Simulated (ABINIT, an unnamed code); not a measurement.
# Do two plane-wave codes agree on AlH3 (R-3c)?, part 2 of 2

At matched settings, how closely do two programs agree for AlH3 (R-3c)?

ABINIT 10.8.3 and the unnamed code; LDA and many-body steps on it, plane waves. Known limits of the many-body steps: not at the basis limit.

So far. Step 3 (Screening, 4×4×4 mesh, 68 bands, screening to 114.3 eV): Local fields lower ε∞ by 10 %. Step 4 (ABINIT, norm-conserving, Godby-Needs plasmon pole): The gap on the mesh goes from 1.95 eV to 3.70 eV, a correction of +1.76 eV.

### 6. ABINIT, norm-conserving, contour deformation

This step: G0W0 on LDA, plane waves, norm-conserving pseudopotentials.

The input, run.abi:

```
acell 3*1.0 Angstrom
rprim 
  2.224650000012 1.284402276382 3.934566666693
  -2.224650000012 1.284402276382 3.934566666693
  -0.000000000000 -2.568804552697 3.934566666715
ntypat 2
znucl 13 1
natom 8
typat 1 1 2 2 2 2 2 2
xred 
  0.000000000000 0.000000000000 -0.000000000000
  0.500000000000 0.500000000000 0.500000000000
  0.878000000000 0.622000000000 0.250000000000
  0.250000000000 0.878000000000 0.622000000000
  0.622000000000 0.250000000000 0.878000000000
  0.122000000000 0.378000000000 0.750000000000
  0.750000000000 0.122000000000 0.378000000000
  0.378000000000 0.750000000000 0.122000000000
pp_dirpath "pseudos"
pseudos "Al.upf, H.upf"
ecut 31
ngkpt 4 4 4
nshiftk 1
shiftk 0 0 0
kptopt 1
chksymbreak 0
istwfk *1
occopt 1
irdwfk 1
optdriver 4
nband 68
gwcalctyp 2
ecutsigx 31
symsigma 1
nkptgw 2
kptgw 
  0.2500000000 0.2500000000 0.0000000000
  0.0000000000 0.0000000000 0.0000000000
bdgw 
  5 8
  5 8
ecuteps 4.2
irdscr 1
indata_prefix "in"
outdata_prefix "out"
tmpdata_prefix "tmp"
```

Run with:

```bash
$ OMP_NUM_THREADS=1 mpirun -n 4 abinit run.abi > log
```

Numbers of over 12 decimals in the logs are rounded to 6 here.

The program printed:

```text
.Version 10.8.3 of ABINIT. v10.8.2 released Aug 2026.

 Symmetries : space group R-3 c (#167); Bravais hR (rhombohedral)
[... echo of the input left out ...]
== DATASET  1 ==================================================================
-   mpi_nproc: 4, omp_nthreads: 1 (-1 if OMP is not activated)

--- !DatasetInfo
iteration_state: {dtset: 1, }
dimensions: {natom: 8, nkpt: 13, mband: 68, nsppol: 1, nspinor: 1, nspden: 1, mpw: 3775, }
cutoff_energies: {ecut:  31.0, pawecutdg:  -1.0, }
electrons: {nelect:   1.20000000E+01, charge:   0.00000000E+00, occopt:   1.00000000E+00, tsmear:   1.00000000E-02, }

 SIGMA: Calculation of the GW corrections

 Based on a program developped by R.W. Godby, V. Olevano, G. Onida, and L. Reining.
 Incorporated in ABINIT by V. Olevano, G.-M. Rignanese, and M. Torrent.
.Using double precision arithmetic ; gwpc =  8

[... cell and pseudopotentials left out ...]
--------------------------------------------------------------------------------

 ==== K-mesh for the wavefunctions ====
 Number of points in the irreducible wedge :    13
[... list of points left out ...]
 Together with 12 symmetry operations and time-reversal symmetry
 yields    64 points in the full Brillouin Zone.

 ==== Q-mesh for screening function ====
 Number of points in the irreducible wedge :    13
[... list of points left out ...]
 Together with 12 symmetry operations and time-reversal symmetry
 yields    64 points in the full Brillouin Zone.

 vcoul_init : cutoff-mode = AUXILIARY_FUNCTION
 q-points for optical limit:   1
     1)      0.000010    0.000020    0.000030
 setmesh: FFT mesh size selected  =    48x   48x   48
          total number of points  =       110592

 Number of electrons calculated from density =   12.0000; Expected =   12.0000
[...]
number of omega for Sigma on real axis              0
 max omega for Sigma on real axis  [eV]           0.00
 zcut for avoiding poles [eV]                     0.10

 EPSILON^-1 parameters (SCR file):
 dimension of the eps^-1 matrix on file            175
 dimension of the eps^-1 matrix used               175
 number of plane-waves for wavefunctions          3775
 number of bands                                    68
 number of q-points in IBZ                          13
 number of frequencies                              24
 number of real frequencies                         16
 number of imag frequencies                          8

 matrix elements of self-energy operator (all in [eV])

 Perturbative Calculation

--- !SelfEnergy_ee
iteration_state: {dtset: 1, }
kpoint     : [   0.250,    0.250,    0.000, ]
spin       : 1
KS_gap     :    4.134
QP_gap     :    5.851
Delta_QP_KS:    1.716
data: !SigmaeeData |
     Band     E0 <VxcDFT>   SigX SigC(E0)      Z dSigC/dE  Sig(E)    E-E0       E
        5  -1.121 -10.955 -14.879   2.554   0.753  -0.329 -11.987  -1.031  -2.152
        5   0.000   0.000   0.000  -0.002   0.000   0.000  -0.002  -0.002  -0.002
        6   0.827 -11.517 -14.806   2.065   0.775  -0.290 -12.467  -0.949  -0.122
[...]
--- !SelfEnergy_ee
iteration_state: {dtset: 1, }
kpoint     : [   0.000,    0.000,    0.000, ]
spin       : 1
KS_gap     :    1.995
QP_gap     :    3.786
Delta_QP_KS:    1.791
data: !SigmaeeData |
     Band     E0 <VxcDFT>   SigX SigC(E0)      Z dSigC/dE  Sig(E)    E-E0       E
[...]
8   6.452  -8.209  -3.402  -3.731   0.810  -0.235  -7.338   0.871   7.323
        8   0.000   0.000   0.000  -0.000   0.000   0.000  -0.000  -0.000  -0.000

== END DATASET(S) ==============================================================
================================================================================

 -outvars: echo values of variables after computation  --------
           etotal      0.0000000000E+00
            nband          68
             nkpt          13
          spgroup         167
 [... the other variables as echoed above ...]

 Calculation completed.
```

Numbers from this step:

```yaml
g0w0_gap_on_the_points_computed: 3.702 eV
starting_gap_on_the_mesh: 1.946 eV
k_of_the_valence_top: 0.25, 0.25, 0
k_of_the_conduction_bottom: 0, 0, 0
z_at_the_valence_top: 0.775
z_at_the_conduction_bottom: 0.799
least_direct_g0w0_gap_on_the_computed_points: 3.785 eV
```

Against G0W0 in ABINIT (4×4×4 mesh, 68 bands, screening to 114.3 eV, Godby-Needs plasmon pole), the gap moves by +0.000 eV.

### 7. The unnamed code, norm-conserving, Godby-Needs plasmon pole

This step: unnamed code; G0W0 on LDA, plane waves, norm-conserving pseudopotentials.

Now the one-shot GW correction: screening in the RPA, then the self-energy of the levels asked for.

The input, input.yaml:

```yaml
crystal:
  lattice:
    - [2.22465, 1.2844022764, 3.9345666667]
    - [-2.22465, 1.2844022764, 3.9345666667]
    - [0.0, -2.5688045527, 3.9345666667]
  atoms:
    - { symbol: Al, position: [0.0, 0.0, 0.0] }
    - { symbol: Al, position: [0.5, 0.5, 0.5] }
    - { symbol: H, position: [0.878, 0.622, 0.25] }
    - { symbol: H, position: [0.25, 0.878, 0.622] }
    - { symbol: H, position: [0.622, 0.25, 0.878] }
    - { symbol: H, position: [0.122, 0.378, 0.75] }
    - { symbol: H, position: [0.75, 0.122, 0.378] }
    - { symbol: H, position: [0.378, 0.75, 0.122] }
kpoints:
  mp_grid: { grid: [4, 4, 4] }
hamiltonian:
  xc: lda
  pseudopotentials: { kind: nc, accuracy: standard }
scf:
  occupations: { method: fixed }
gw:
  n_empty_bands: 62
  ecut_chi: 114.29
  qp_bands: [v2, c2]
  qp_kpoints: [[0.25, 0.25, 0.0], [0.0, 0.0, 0.0]]
  screening: { model: godby_needs }
  pair_densities: pseudo
  plasmon_pole_fit_frequency: 15.6618
basis:
  ecutwfc: 843.55
```

Run with:

```bash
$ dft run input.yaml --threads 4 --pin off --max-ram 5529MiB --backend cpu --events-out ev --progress --plain --runs-dir out
```

The program printed:

```text
Warning: basis.ecutwfc = 843.55 eV is below the records' recommended 1006.821291 eV, and the density's cutoff is lower with it unless basis.ecutrho_ratio is high enough to keep the records' density cutoff: compare with a run at a higher cutoff
Engine: dft, x86_64-unknown-linux-gnu
Pseudopotentials: kind: nc
Pseudopotential: Al, nc, valence charge 3, recommended cutoff 598.650497 eV (normal), Al.nc.paw (PseudoDojo's, or run here from an input of PseudoDojo's; its table is named by hamiltonian.pseudopotentials.accuracy)
Pseudopotential: H, nc, valence charge 1, recommended cutoff 1006.821291 eV (normal), H.nc.paw (PseudoDojo's, or run here from an input of PseudoDojo's; its table is named by hamiltonian.pseudopotentials.accuracy)
Functional definition: SPW92
  exchange = slater_x
  correlation = pw_c
Crystal: 8 atoms, lattice volume = 67.454 Å³
Basis set: ecut = 843.55 eV, 3775 PW (Γ)
Bands: 14, of which v1, the nominal top of the filled ones, is band 6 counted from 1 (5 counted from 0)
Symmetry: 12 space group operations
Space group: R-3c (ITA 167), of the structure as read, at distance tolerance 4.1e-5 Å
k-points: 13 of 64
Non-local potential: Al, projectors of the file, l = 0: 2, l = 1: 2, l = 2: 2
Non-local potential: H, projectors of the file, l = 0: 2, l = 1: 1
Initial density: superposition of atomic densities (chi_scale 0.1, normalization cell, long waves kept (reshape's long-wave potential 0.00 eV rms))
Initial wavefunctions: pseudopotential atomic-orbital guess
Functional: x = slater, c = lda
SCF iter   1: F=—  HF=-223.964174 eV  |F-HF|=—  |Δ(HF+E_count)|=         —  Δρ=9.15e-2  dr2=4.18e0  ethr=3.10e-3  ⟨swp⟩=4.8  Hψ=973  notcnv=0  defer=70
preconditioner: auto → none  [insulator: Δε(μ)=2.818 eV  Ē_g=11.584 eV  n_scr=14 (ndim 8)  ℏωp=15.7 eV  f_vac=0.000  ε∞_Penn≈2.8]
SCF iter   2: F=—  HF=-222.674272 eV  |F-HF|=—  |Δ(HF+E_count)|=    1.29e0  Δρ=3.24e-2  dr2=5.54e-1  ethr=3.10e-3  ⟨swp⟩=2.1  Hψ=391  notcnv=0  defer=71
SCF iter   3: F=—  HF=-222.480875 eV  |F-HF|=—  |Δ(HF+E_count)|=   1.93e-1  Δρ=1.88e-3  dr2=9.97e-4  ethr=3.10e-3  ⟨swp⟩=2.8  Hψ=253  notcnv=0  defer=74
SCF iter   4: F=—  HF=-222.481233 eV  |F-HF|=—  |Δ(HF+E_count)|=   3.58e-4  Δρ=1.89e-4  dr2=1.31e-5  ethr=8.31e-6  ⟨swp⟩=3.3  Hψ=267  notcnv=0  defer=78
SCF iter   5: F=—  HF=-222.481237 eV  |F-HF|=—  |Δ(HF+E_count)|=   3.89e-6  Δρ=1.68e-5  dr2=1.04e-7  ethr=1.09e-7  ⟨swp⟩=2.1  Hψ=259  notcnv=0  defer=76
SCF iter   6: F=-222.481237 eV  HF=-222.481237 eV  |F-HF|=2.26e-11  |Δ(HF+E_count)|=   2.49e-8  Δρ=6.49e-7  dr2=1.89e-10  ethr=8.33e-10  ⟨swp⟩=8.8  Hψ=1187  notcnv=0
SCF 1 converged in 6 iterations: F = -222.481237 eV  dr2 = 1.89e-10
NSCF: frozen V_eff on 13 k-points
G₀W₀ screening: q 1/13
[... further progress lines ...]
NSCF: frozen V_eff on 1 k-points
NSCF: frozen V_eff on 1 k-points
[...]
SCF converged after 6 iterations
Free energy (F): -222.481237 eV
Harris-Foulkes:  -222.481237 eV  (|F-HF|=2.26e-11)
Internal energy: -222.481237 eV  (E = F + TS)
E sigma→0 (E₀):  -222.481237 eV
Fermi energy:    1.023728 eV
--- Per-component energies (eV) ---
  E_band       = -26.623318
  E_kinetic    = 140.285975
  E_local      = -85.363234  (includes V_loc(G=0)·N_el)
  E_nonlocal   = 6.018599
  E_hartree    = 22.843954
  E_xc         = -117.106781
  E_vxc        = -133.252558  (∫ρ·V_xc dr)
  E_ewald      = -189.159750
  E_smearing   = -0.000000  (= −TS)
  E_closure    = -0.000000  (closes the sum)
  Σ components = -222.481237   (vs F -222.481237, Δ=0.00e0)
--- Band table (eV; the first three rows and the last of 13) ---
  k-point 0: bands = [... 2 lower, -0.7702, -0.7702, 0.9751, 0.9751, 2.9692, 6.6481, 6.7083, 6.7083, ... 4 higher]
  k-point 1: bands = [... 2 lower, -1.1709, -0.8578, 0.2792, 0.5316, 4.0340, 5.8039, 6.7027, 7.2095, ... 4 higher]
  k-point 2: bands = [... 2 lower, -0.7120, -0.7120, -0.3740, -0.3740, 4.6935, 4.6935, 8.4431, 8.4431, ... 4 higher]
  k-point 12: bands = [... 2 lower, -0.2540, -0.2540, -0.2540, -0.2540, 5.5645, 5.5645, 9.1985, 9.1985, ... 4 higher]
--- G₀W₀: ω_p = 15.6618 eV, 64 q-points, 62 empty bands' worth ---
  eigenvalues of the whole cell's RPA ε∞ on this k-mesh (on a slab, of 1 + 4πα/V) = 4.4774, 4.4774, 4.7262; static W/v taken at q = 0 is 0.219478
  GN-PPA: 353278/2254245 pairs with Re ω̃² < 0 across q-mesh
    ik  band        ε_KS         Σx   Σc(E_QP)       V_xc       Z   E_QP_lin       E_QP  E_QP is
     0     5      0.9751   -15.2503     2.5074   -11.7139  0.7777    -0.0633    -0.0538  root
     0     6      0.9751   -15.2503     2.5074   -11.7139  0.7777    -0.0633    -0.0538  root
     0     7      2.9692    -5.5187    -3.3181    -9.6143  0.8002     3.7507     3.7467  root
     0     8      6.6481    -3.4019    -3.9676    -8.2089  0.8128     7.4940     7.4875  root
     3     5     -0.9244   -14.9882     2.9429   -10.9552  0.7651    -2.0280    -2.0145  root
     3     6      1.0237   -14.9153     2.4032   -11.5174  0.7792     0.0204     0.0290  root
     3     7      5.1573    -5.7957    -3.5817   -10.1169  0.7932     5.9013     5.8968  root
     3     8      6.5121    -3.8537    -3.8520    -8.4841  0.8105     7.2958     7.2905  root
```

The job ended after 5.8 s (4 threads; peak memory 0.47 GiB; 21 s of CPU time).

The column dr2 measures how far the density is from self-consistency, as an energy; F and HF (Harris–Foulkes) agree once it is small.

Numbers from this step:

```
G0W0 gap on the points computed : 3.718 eV
starting gap on the mesh        : 1.945 eV
Z at the valence top            : 0.7792
Z at the conduction bottom      : 0.8002
k of the valence top            : 0, 0.25, 0.25
k of the conduction bottom      : 0, 0, 0
gap by the linearised equation  : 3.730 eV
```

Against G0W0 in ABINIT (4×4×4 mesh, 68 bands, screening to 114.3 eV, Godby-Needs plasmon pole), the gap moves by +0.016 eV.

### 8. The unnamed code, PAW, contour deformation

This step: G0W0 on LDA, plane waves, PAW.

input.yaml, as its differences from that of step 7:

```diff
@@ -18,3 +18,2 @@
   xc: lda
-  pseudopotentials: { kind: nc, accuracy: standard }
 scf:
@@ -26,6 +25,2 @@
   qp_kpoints: [[0.25, 0.25, 0.0], [0.0, 0.0, 0.0]]
-  screening: { model: godby_needs }
-  pair_densities: pseudo
-  plasmon_pole_fit_frequency: 15.6618
-basis:
-  ecutwfc: 843.55
+  screening: { model: contour_deformation }
```

The program printed:

```text
[...]
Crystal: 8 atoms, lattice volume = 67.454 Å³
Basis set: ecut = 420 eV, 1309 PW (Γ)
Bands: 14, of which v1, the nominal top of the filled ones, is band 6 counted from 1 (5 counted from 0)
Symmetry: 12 space group operations
[...]
k-points: 13 of 64
[...]
SCF iter   1: F=—  HF=-1119.660608 eV  |F-HF|=—  |Δ(HF+E_count)|=         —  Δρ=1.25e-2  dr2=7.06e-2  ethr=1.77e-3  ⟨swp⟩=4.5  Hψ=948  notcnv=0  defer=60
[...]
SCF iter   6: F=-1119.633212 eV  HF=-1119.633212 eV  |F-HF|=2.96e-12  |Δ(HF+E_count)|=   1.09e-9  Δρ=1.11e-7  dr2=4.51e-12  ethr=2.54e-11  ⟨swp⟩=5.7  Hψ=1116  notcnv=0
SCF 1 converged in 6 iterations: F = -1119.633212 eV  dr2 = 4.51e-12
[...]
NSCF: frozen V_eff on 13 k-points
G₀W₀ screening: q 1/13
[... further progress lines ...]
[...]
SCF converged after 6 iterations
Free energy (F): -1119.633212 eV
[...]
Internal energy: -1119.633212 eV  (E = F + TS)
E sigma→0 (E₀):  -1119.633212 eV
Fermi energy:    1.034421 eV
[...]
--- Band table (eV; the first three rows and the last of 13) ---
  k-point 0: bands = [... 2 lower, -0.7450, -0.7450, 0.9856, 0.9856, 2.9986, 6.6506, 6.7334, 6.7334, ... 4 higher]
  k-point 1: bands = [... 2 lower, -1.1473, -0.8346, 0.2945, 0.5465, 4.0613, 5.8269, 6.7124, 7.2199, ... 4 higher]
  k-point 2: bands = [... 2 lower, -0.6921, -0.6921, -0.3537, -0.3537, 4.7160, 4.7160, 8.4512, 8.4512, ... 4 higher]
  k-point 12: bands = [... 2 lower, -0.2340, -0.2340, -0.2340, -0.2340, 5.5886, 5.5886, 9.2020, 9.2020, ... 4 higher]
--- G₀W₀: contour deformation, 6 samples at zero and on the imaginary axis and 1 off it, 64 q-points, 62 empty bands' worth ---
[...]
bands read: the sum over 68 bands ends inside a degenerate multiplet in 1 slot, whose members it reads at an even weight; the widest, k=7: bands 68 to 69 (counted from 1) at 1/2 each
[...]
0     5      0.9856   -15.3551     2.4809   -11.8757  0.7715    -0.0257    -0.0129  root
     0     6      0.9856   -15.3551     2.4809   -11.8757  0.7715    -0.0257    -0.0129  root
     0     7      2.9986    -8.2780    -3.3900   -12.8683  0.7995     4.2116     4.1989  root
     0     8      6.6506    -3.6460    -3.9901    -8.5273  0.8080     7.5514     7.5418  root
     3     5     -0.9052   -15.5337     2.9251   -11.6419  0.7515    -1.8880    -1.8718  root
     3     6      1.0344   -15.0306     2.3767   -11.6900  0.7734     0.0590     0.0706  root
     3     7      5.1856    -8.0173    -3.6596   -12.7872  0.7897     6.3102     6.2960  root
     3     8      6.5159    -4.1376    -3.8754    -8.8596  0.8062     7.3710     7.3625  root
```

Run time: 4 s. Hardware: 4 threads; peak memory 0.37 GiB.

This step gave:

```
G0W0 gap on the points computed : 4.128 eV
starting gap on the mesh        : 1.964 eV
Z at the valence top            : 0.7734
Z at the conduction bottom      : 0.7995
k of the valence top            : 0, 0.25, 0.25
k of the conduction bottom      : 0, 0, 0
gap by the linearised equation  : 4.153 eV
```

Against G0W0 in ABINIT (4×4×4 mesh, 68 bands, screening to 114.3 eV, contour deformation), the gap moves by +0.426 eV.

### 9. The unnamed code, norm-conserving, contour deformation

This step: G0W0 on LDA, plane waves, norm-conserving pseudopotentials.

input.yaml, as its differences from that of step 8:

```diff
@@ -18,2 +18,3 @@
   xc: lda
+  pseudopotentials: { kind: nc, accuracy: standard }
 scf:
@@ -26 +27,4 @@
   screening: { model: contour_deformation }
+  pair_densities: pseudo
+basis:
+  ecutwfc: 843.55
```

The program printed:

```text
[...]
Crystal: 8 atoms, lattice volume = 67.454 Å³
Basis set: ecut = 843.55 eV, 3775 PW (Γ)
Bands: 14, of which v1, the nominal top of the filled ones, is band 6 counted from 1 (5 counted from 0)
Symmetry: 12 space group operations
[...]
k-points: 13 of 64
[...]
0     7      2.9692    -5.5187    -3.3352    -9.6143  0.7976     3.7344     3.7296  root
     0     8      6.6481    -3.4019    -3.9817    -8.2089  0.8075     7.4816     7.4734  root
     3     5     -0.9244   -14.9882     2.9571   -10.9552  0.7508    -2.0212    -2.0003  root
     3     6      1.0237   -14.9153     2.3879   -11.5174  0.7730     0.0009     0.0137  root
     3     7      5.1573    -5.7957    -3.6035   -10.1169  0.7880     5.8807     5.8750  root
     3     8      6.5121    -3.8537    -3.8659    -8.4841  0.8056     7.2834     7.2765  root
[key lines of the parts left out:]
SCF converged after 6 iterations
Free energy (F): -222.481237 eV
Fermi energy:    1.023728 eV
```

Wall time 6.7 s (4 threads); peak memory 0.46 GiB; 23 s of CPU time.

This step gave:

| Item | Value |
| --- | --- |
| G0W0 gap on the points computed | 3.716 eV |
| starting gap on the mesh | 1.945 eV |
| k of the valence top | 0, 0.25, 0.25 |
| k of the conduction bottom | 0, 0, 0 |
| gap by the linearised equation | 3.734 eV |

Against G0W0 in ABINIT (4×4×4 mesh, 68 bands, screening to 114.3 eV, contour deformation), the gap moves by +0.014 eV.

### 10. The runs together

Times are wall times on the hardware named with each run, good to a factor of about two. A run's time includes the screening step that it read.

| run | mesh | bands | screening cutoff (eV) | DFT gap (eV) | gap on the mesh (eV) | direct (eV) | ε∞ used | time |
| --- | --- | --- | --- | --- | --- | --- | --- | --- |
| ABINIT, norm-conserving, Godby-Needs plasmon pole | 4×4×4 | 68 | 114.3 | 1.946 | 3.702 | 3.786 | 4.62 | - |
| ABINIT, norm-conserving, contour deformation | 4×4×4 | 68 | 114.3 | 1.946 | 3.702 | 3.785 | 4.62 | - |
| unnamed code, norm-conserving, Godby-Needs plasmon pole | 4×4×4 | 68 | 114.29 | 1.945 | 3.718 | - | 4.56 | 5.8 s |
| unnamed code, PAW, contour deformation | 4×4×4 | 68 | 114.29 | 1.964 | 4.128 | - | 4.57 | 4 s |
| unnamed code, norm-conserving, contour deformation | 4×4×4 | 68 | 114.29 | 1.945 | 3.716 | - | 4.56 | 6.7 s |

### 11. What came out

| Property | Result |
| --- | --- |
| ABINIT, norm-conserving, Godby-Needs plasmon pole | 3.702 eV |
| ABINIT, norm-conserving, contour deformation | 3.702 eV |
| unnamed code, norm-conserving, Godby-Needs plasmon pole | 3.718 eV |
| unnamed code, PAW, contour deformation | 4.128 eV |
| unnamed code, norm-conserving, contour deformation | 3.716 eV |
| known limits | not at the basis limit |

unnamed code, norm-conserving, Godby-Needs plasmon pole lies +0.016 eV from ABINIT, norm-conserving, Godby-Needs plasmon pole; the starts differ by −0.001 eV and the shifts by +0.017 eV. The unnamed code solves the quasiparticle equation for its root while ABINIT linearises it; linearised, the unnamed code gives 3.730 eV, +0.028 eV from ABINIT. The unnamed code, PAW, contour deformation lies +0.426 eV from ABINIT, norm-conserving, contour deformation; the starts differ by +0.018 eV and the shifts by +0.408 eV. The unnamed code solves the quasiparticle equation for its root while ABINIT linearises it; linearised, the unnamed code gives 4.153 eV, +0.451 eV from ABINIT. The unnamed code, norm-conserving, contour deformation lies +0.014 eV from ABINIT, norm-conserving, contour deformation; the starts differ by −0.001 eV and the shifts by +0.015 eV. The unnamed code solves the quasiparticle equation for its root while ABINIT linearises it; linearised, the unnamed code gives 3.733 eV, +0.031 eV from ABINIT. Rows with PAW differ in potentials and in the treatment of core-valence exchange; only pairs with norm-conserving files and the same frequency model test the programs themselves. The unnamed code builds its density on the GW mesh itself and its time holds the whole chain; ABINIT read a density from a denser mesh. Bands and cutoff are finite, so the gap is not at the basis limit. The miss can reach some tenths of an eV and take either sign; the mesh is an error of its own. In the G0W0 runs levels were corrected at 2 k points alone, so a gap called «on the mesh» is the least over those, and an edge elsewhere would be missed.

[Paths, hosts, dates, memory and timing lines, banners, echoed tables and standing remarks are left out of the program output.]

[Logs are printed without paths, hosts, clocks, repeated set-up lines and the standing remarks that a program may print on its own settings, such as how far it seeks lower states.]

[Runs of the session that timed out or met a known fault of the program may be left out.]

[Hosts, paths, dates, database ids (printed as entryN), source tags and the programs' standing remarks are cut or masked in the printed files.]

[G0W0 gaps are taken among the corrected bands and points alone; a level outside them can change the order at an edge.]

[Where the unnamed code stands beside ABINIT at settings called matched, ABINIT's density can come from a denser mesh and the files from another edition; pairs whose starting gaps differed by over 0.03 eV were left out, so agreement reads better than it is.]
